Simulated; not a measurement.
**V_F in KAsF6 (R-3): charge-transition levels and formation energies**

Aim: at which Fermi levels does V_F in KAsF6 (R-3) change its charge? The model is a cell of 64 host atoms with 1 F taken out.

Program: an electronic-structure code. Level of theory: place-levels on PBEsol runs: charge-transition levels and formation energies with image-charge correction and potential alignment at the atomic sites. Results are calculated unless marked as measured.

Report form: the programs' logs are mostly left out.

## (1) Set-up

The cell holds 63 atoms: 8 K, 8 As and 47 F. Its edges and angles: a = 9.871 Å, b = 9.871 Å, c = 9.871 Å, α = 98.2°, β = 98.2°, γ = 98.2°. It derives from KAsF6 (space group R-3). Nearest the centre at fractional (0.388, 0.361, 0.538): As57 at 1.75 Å, F36 at 2.46 Å, F22 at 2.46 Å, F42 at 2.50 Å, F31 at 2.50 Å, K9 at 2.91 Å, F15 at 2.93 Å, F11 at 2.93 Å.

As a file:

```xyz
63
Lattice="7.4595 4.3068 4.8216 -7.4595 4.3068 4.8216 0.0000 -8.6135 4.8216" Properties=species:S:1:pos:R:3 pbc="T T T"
K     0.0000    0.0000    3.6162
As    0.0000    0.0000    0.0000
F    -2.4125    1.6239    3.4377
F    -0.2001   -2.9012    3.4377
F    -2.6126   -1.2774    3.7947
F     0.2001    2.9012    3.7947
F     2.4125   -1.6239    3.7947
F     2.6126    1.2774    3.4377
K     0.0000   -4.3068    6.0271
As    0.0000   -4.3068    2.4108
F    -2.4125   -2.6829    5.8485
F    -0.2001   -7.2080    5.8485
F    -2.6126   -5.5841    6.2056
F     2.4125   -5.9306    6.2056
F     2.6126   -3.0294    5.8485
K    -3.7298    2.1534    6.0271
As   -3.7298    2.1534    2.4108
F    -6.1423    3.7773    5.8485
F    -3.9298   -0.7478    5.8485
F    -6.3423    0.8760    6.2056
F    -3.5297    5.0546    6.2056
F    -1.3173    0.5295    6.2056
F    -1.1172    3.4307    5.8485
K    -3.7298   -2.1534    8.4379
As   -3.7298   -2.1534    4.8216
F    -6.1423   -0.5295    8.2594
F    -3.9298   -5.0546    8.2594
F    -6.3423   -3.4307    8.6164
F    -3.5297    0.7478    8.6164
F    -1.3173   -3.7773    8.6164
F    -1.1172   -0.8760    8.2594
K     3.7298    2.1534    6.0271
As    3.7298    2.1534    2.4108
F     1.3173    3.7773    5.8485
F     3.5297   -0.7478    5.8485
F     1.1172    0.8760    6.2056
F     3.9298    5.0546    6.2056
F     6.1423    0.5295    6.2056
F     6.3423    3.4307    5.8485
K     3.7298   -2.1534    8.4379
As    3.7298   -2.1534    4.8216
F     1.3173   -0.5295    8.2594
F     3.5297   -5.0546    8.2594
F     1.1172   -3.4307    8.6164
F     3.9298    0.7478    8.6164
F     6.1423   -3.7773    8.6164
F     6.3423   -0.8760    8.2594
K     0.0000    4.3068    8.4379
As    0.0000    4.3068    4.8216
F    -2.4125    5.9306    8.2594
F    -0.2001    1.4055    8.2594
F    -2.6126    3.0294    8.6164
F     0.2001    7.2080    8.6164
F     2.4125    2.6829    8.6164
F     2.6126    5.5841    8.2594
K     0.0000    0.0000   10.8487
As    0.0000    0.0000    7.2325
F    -2.4125    1.6239   10.6702
F    -0.2001   -2.9012   10.6702
F    -2.6126   -1.2774   11.0272
F     0.2001    2.9012   11.0272
F     2.4125   -1.6239   11.0272
F     2.6126    1.2774   10.6702
```

The host's dielectric constants go in as inputs: (1.98, 1.98, 2.03) for the electrons alone, (8.00, 8.00, 5.61) with the ions, from a response run on this crystal (DFPT, PBEsol) at that run's own cell.

The cell's shortest repeat is 9.9 Å.

## (2) Charge states

A transition level is the Fermi level at which two charge states cost the same, so each charge needs its own total energy, at its own relaxed structure.

Each atom starts 0.05 Å or so off its site in a random direction. Forces are taken at one point at (¼, ¼, ¼). The cell holds 1 electron more than the neutral one, with a uniform background that keeps it neutral on the whole.

The sampling was tested on the host first: at the k-points planned (1x1x1 shifted 0.25 0.25 0.25) its energy lies 0.000 eV an atom from the dense-mesh value, under the bound of 0.02 eV set for this test; that bounds the host's error, not the defect's.

One of the inputs; charge, spin and start change from state to state.

File qm1.relax/input.yaml:

```yaml
crystal:
  lattice:
    - [3.72977323, 2.15338558, 2.41082324]
    - [-3.72977323, 2.15338558, 2.41082324]
    - [0.0, -4.30677116, 2.41082324]
  atoms:
    - { symbol: K, position: [0.5, 0.5, 0.5] }
    - { symbol: As, position: [0.0, 0.0, 0.0] }
    - { symbol: F, position: [0.27758829, 0.92441315, 0.22395147] }
    - { symbol: F, position: [0.22395147, 0.27758829, 0.92441315] }
    - { symbol: F, position: [0.07558685, 0.77604853, 0.72241171] }
    - { symbol: F, position: [0.77604853, 0.72241171, 0.07558685] }
    - { symbol: F, position: [0.72241171, 0.07558685, 0.77604853] }
    - { symbol: F, position: [0.92441315, 0.22395147, 0.27758829] }
  supercell: [2, 2, 2]
  defects: [{ vacancy: 13 }]
total_charge: -1
basis:
  ecutwfc: 420
  xc_grid: 2
hamiltonian:
  xc: pbesol
kpoints:
  mp_grid: { grid: [1, 1, 1], shift: [0.25, 0.25, 0.25] }
scf:
  occupations: { method: fixed }
  max_iter: 60
output:
  forces: true
  charged_corrections: { epsilon: [1.98, 1.98, 2.03], static_epsilon: [8.0, 8.0, 5.61] }
relax:
  f_tol: 0.02
  max_steps: 80
  random_displacement: { amplitude: 0.05, seed: 297 }
checkpoint:
  write: "../qm1.relax.run"
  compress: false
  write_wavefunctions: true
  write_every: 100000
```

Command:

```bash
$ dft run input.yaml --threads 4 --pin off --max-ram 7536MiB --backend cpu --events-out ev --progress --plain --runs-dir out
```

The relaxed structure is kept and the sampling changed to a 2×2×2 shifted mesh.

The run of this state that the levels use, under PBEsol:

File qm1.point/input.yaml:

```yaml
crystal:
  checkpoint: "../qm1.relax.run"
  host: checkpoint
total_charge: -1
basis:
  ecutwfc: 420
  xc_grid: 2
hamiltonian:
  xc: pbesol
kpoints:
  mp_grid: { grid: [2, 2, 2], shift: [0.5, 0.5, 0.5] }
scf:
  occupations: { method: fermi_dirac, width: 0.01 }
  max_iter: 60
output:
  forces: true
  eigenvalues: true
  charged_corrections:
    epsilon: [1.98, 1.98, 2.03]
    static_epsilon: [8.0, 8.0, 5.61]
    defect_position: [0.388024, 0.361206, 0.537793]
  eigenstates: { localisation: true }
  populations: true
  band_densities: [{ bands: [v1, v1] }, { bands: [c1, c1] }]
  write_density: true
  write_potential: true
  volumetric_format: npy
  elf: true
checkpoint:
  read: "../qm1.relax.run"
  write: "../qm1.point.run"
  compress: false
  write_wavefunctions: false
  write_every: 100000
```

Relaxations under PBEsol at one point at (¼, ¼, ¼); times on 4 threads of Arm Neoverse V2, shared host:

```csv
charge,moment (μB),occupations,outcome,steps,largest displacement against the far atoms (Å),time
−1,0,fixed,converged,11,0.33,2.4 min
0,1,fixed,converged,8,0.25,3.6 min
+1,0,fixed,converged,19,1.24,4.1 min
```

Single points under PBEsol at a 2×2×2 shifted mesh; times on 4 threads of Arm Neoverse V2, shared host:

```csv
charge,moment (μB),occupations,outcome,time
−1,0,fermi-dirac,converged,82 s
0,1,fermi-dirac,converged,2.7 min
+1,0,fermi-dirac,converged,86 s
```

Distances (Å) from the ideal centre to the nearest atoms after relaxation with PBEsol:

```csv
charge,moment (μB),1.,2.,3.,4.,5.,6.
−1,0,As 1.63,F 2.55,F 2.56,F 2.68,F 2.70,F 2.80
0,1,As 1.80,F 2.38,F 2.42,F 2.67,F 2.69,F 2.71
+1,0,F 1.28,As 1.95,F 2.36,F 2.51,F 2.65,F 2.86
```

## (3) Levels against the band edges, PBEsol

A charged cell interacts with its images and the background, and its potential has another zero than the host's. place-levels removes the first by a point-charge model, screened by the static dielectric constant since the ions have relaxed around the charge, and the second by comparing potentials at atoms far from the defect.

The host is a run of the defect-free crystal in the same cutoffs, grids and k-points, so that basis and sampling errors cancel in part in the differences. The host is run in a cell of 8 atoms on a matching mesh. Its band edges are searched through the zone by a band path, so the gap is smaller than, or equal to, that on the mesh. Chemical potentials are energies per atom of F (F2 molecule), run with the same functional and cutoff.

File levels.point.yaml:

```yaml
host:
  run: host.point.run
states: [qm1.point.run, q0_M1.point.run, qp1.point.run]
geometry_from:
  qm1.point.run: qm1.relax.run
  q0_M1.point.run: q0_M1.relax.run
  qp1.point.run: qp1.relax.run
  host.point.run: host.relax.run
chemical_potentials:
  F:
    energy: -797.642924
    dataset: <sha256 of the dataset>
epsilon: [1.98, 1.98, 2.03]
static_epsilon: [8.0, 8.0, 5.61]
vertical:
  - { from: qm1.point.run, to: qm1.point_neutral.run }
  - { from: qp1.point.run, to: qp1.point_neutral.run }
```

Command:

```bash
$ dft place-levels levels.point.yaml -- --threads 4 --pin off --max-ram 7536MiB
```

It took 0.24 s on 4 threads of Arm Neoverse V2, shared host.

Levels between the charges placed, in eV above the valence top:

|  | gap (eV) | (+1/0) | (0/−1) |
| --- | --- | --- | --- |
| PBEsol | 5.31 | 2.99 | 3.60 |

Corrections by state:

```
charge  moment (μB)  image terms and alignment (eV)  band filling (eV)                               ε used  over the lowest of its charge, as the program ranks them, band filling apart (eV)
    +1          0.0                           0.233                  -  principal values (5.61, 8.00, 8.00)                                                                              0.000
     0          1.0                           0.000                  -                                    -                                                                              0.000
    −1          0.0                           0.392                  -  principal values (5.61, 8.00, 8.00)                                                                              0.000
```

The charged structures listed were also run neutral, and place-levels reads from each pair, by the potential or the spins, how wide the charge is by which they differ; that can be the carrier of either run.

```csv
charge,rms radius (Å),spread where it is widest against the cell (Å),wide from (Å),reading
+1,3.0,1.77,1.67,wide
−1,1.4,1.01,1.67,narrow
```

The neutral runs of these pairs need not share the spin of the lowest neutral state, and very wide values only mean spread over the cell.

From the program's caveats on the states, each cut to its opening words:

- charge +1: it parts from the run at its places by a charge that spreads by about 1.8 Å along one vector (1.7 Å or more is wide), by its potential at epsilon [1.98, 1.98, [...]
- charge +1: its alignment with the host at atomic sites is doubtful: the mean over the far sites moves by +0.1827 eV from their farther parts to their nearer, more than [...]
- charge +1: its displacements don't fall off away from the defect: farther atoms stand 0.067 Å off the host's places
- charge 0 (1 μB): flagged: stability check not made
- charge −1: its alignment with the host at atomic sites is doubtful: the mean over the far sites moves by -0.1766 eV from their farther parts to their nearer, more than [...]

Chemical potentials of the elements' reference phases, run alike. Formation energy by charge state (elemental references; gap 5.31 eV):

```
charge  at valence top (eV)  at conduction bottom (eV)  correction included (eV)
    +1                 0.91                       6.21                      0.23
     0                 3.90                       3.90                      0.00
    −1                 7.50                       2.19                      0.39
```

```
Fermi level (eV)  lowest formation energy (eV)
            0.00                          0.91
            0.48                          1.39
            0.96                          1.87
            1.45                          2.35
            1.93                          2.83
            2.41                          3.32
            2.90                          3.80
            3.38                          3.90
            3.86                          3.64
            4.34                          3.16
            4.82                          2.68
            5.31                          2.19
```

## (4) The same at the relaxations' own k-points

The relaxations' own energies give the levels at their sampling, for comparison.

File levels.relax_mesh.yaml:

```yaml
host:
  run: host.relax.run
states: [qm1.relax.run, q0_M1.relax.run, qp1.relax.run]
chemical_potentials:
  F:
    energy: -797.642924
    dataset: <sha256 of the dataset>
```

Command:

```bash
$ dft place-levels levels.relax_mesh.yaml -- --threads 4 --pin off --max-ram 7536MiB
```

Wall time 0.08 s (4 threads).

Levels between neighbouring charges, in eV above the valence top:

```csv
,gap (eV),(+1/0),(0/−1)
"one point at (¼, ¼, ¼)",5.31,3.00,3.60
a 2×2×2 shifted mesh,5.31,2.99,3.60
```

Going from one point at (¼, ¼, ¼) to a 2×2×2 shifted mesh moves the levels that carry no band-filling term by up to 0.00 eV and formation energies against the elements by up to 0.00 eV.

## (5) What a wrong or other choice does

The levels are placed again with one choice changed, to see how much they rest on it.

levels.try0.yaml is levels.point.yaml with these lines changed:

```diff
-epsilon: [1.98, 1.98, 2.03]
-static_epsilon: [8.0, 8.0, 5.61]
+epsilon: 2.66
+static_epsilon: 9.45
```

Command:

```bash
$ dft place-levels levels.try0.yaml -- --threads 4 --pin off --max-ram 7536MiB
```

Run time: 0.25 s. Hardware: 4 threads of Arm Neoverse V2, shared host.

The change: single dielectric constants in place of the tensors, a third over their means.

Levels in eV above the valence top; the changed ones are not the defect's:

```
           gap (eV)  (+1/0)  (0/−1)
  changed      5.31    3.04    3.55
as set up      5.31    2.99    3.60
```

The largest shift is 0.05 eV.

## (6) Summary of results

| Quantity | Value |
| --- | --- |
| gap of the host | 5.31 eV (PBEsol) |
| level (plus 1/0) | 2.99 eV above the valence top |
| level (0/minus 1) | 3.60 eV above the valence top |
| lowest of the charges placed, just above the valence top (0.02 eV) | +1 |
| lowest of the charges placed, just below the conduction bottom (0.02 eV) | −1 |
| lowest formation energy at mid-gap of the charges run, elemental references | 3.56 eV |

Of the charges placed (−1, 0 and +1), the lowest changes at 2.99 eV (+1/0) and 3.60 eV (0/−1) above the valence top, in a gap of 5.31 eV. Charges above +1 and below −1 were not placed, so these runs say nothing of levels that involve them. States placed: +1 at 0 μB; 0 at 1 μB; −1 at 0 μB. Other spin states or structures, where not listed, weren't placed. Going from one point at (¼, ¼, ¼) to a 2×2×2 shifted mesh moves the levels that carry no band-filling term by up to 0.00 eV and formation energies against the elements by up to 0.00 eV. The program doubts the alignment of potentials for at least one state, a sign that the cell is small. Limits: PBEsol makes the gap too small and tends to spread out bound carriers; where a gas molecule sets a chemical potential or the host's formation energy, its binding is uncorrected.

[Logs are printed without paths, hosts, clocks, repeated set-up lines and the standing remarks that a program may print on its own settings, such as how far it seeks lower states.]

[Hosts, paths, dates, database ids (printed as entryN), source tags and the programs' standing remarks are cut or masked in the printed files.]

[Where a table of states has a column of steps, it counts the stored structures, which are thinned; the runs took as many ionic steps or more.]

[A defect's name tells the site on which it was built; relaxed atoms can leave that site.]

[For some hosts the program warned that the k-mesh of the response run may be too coarse for force constants and the static dielectric constant; such warnings are not shown here.]
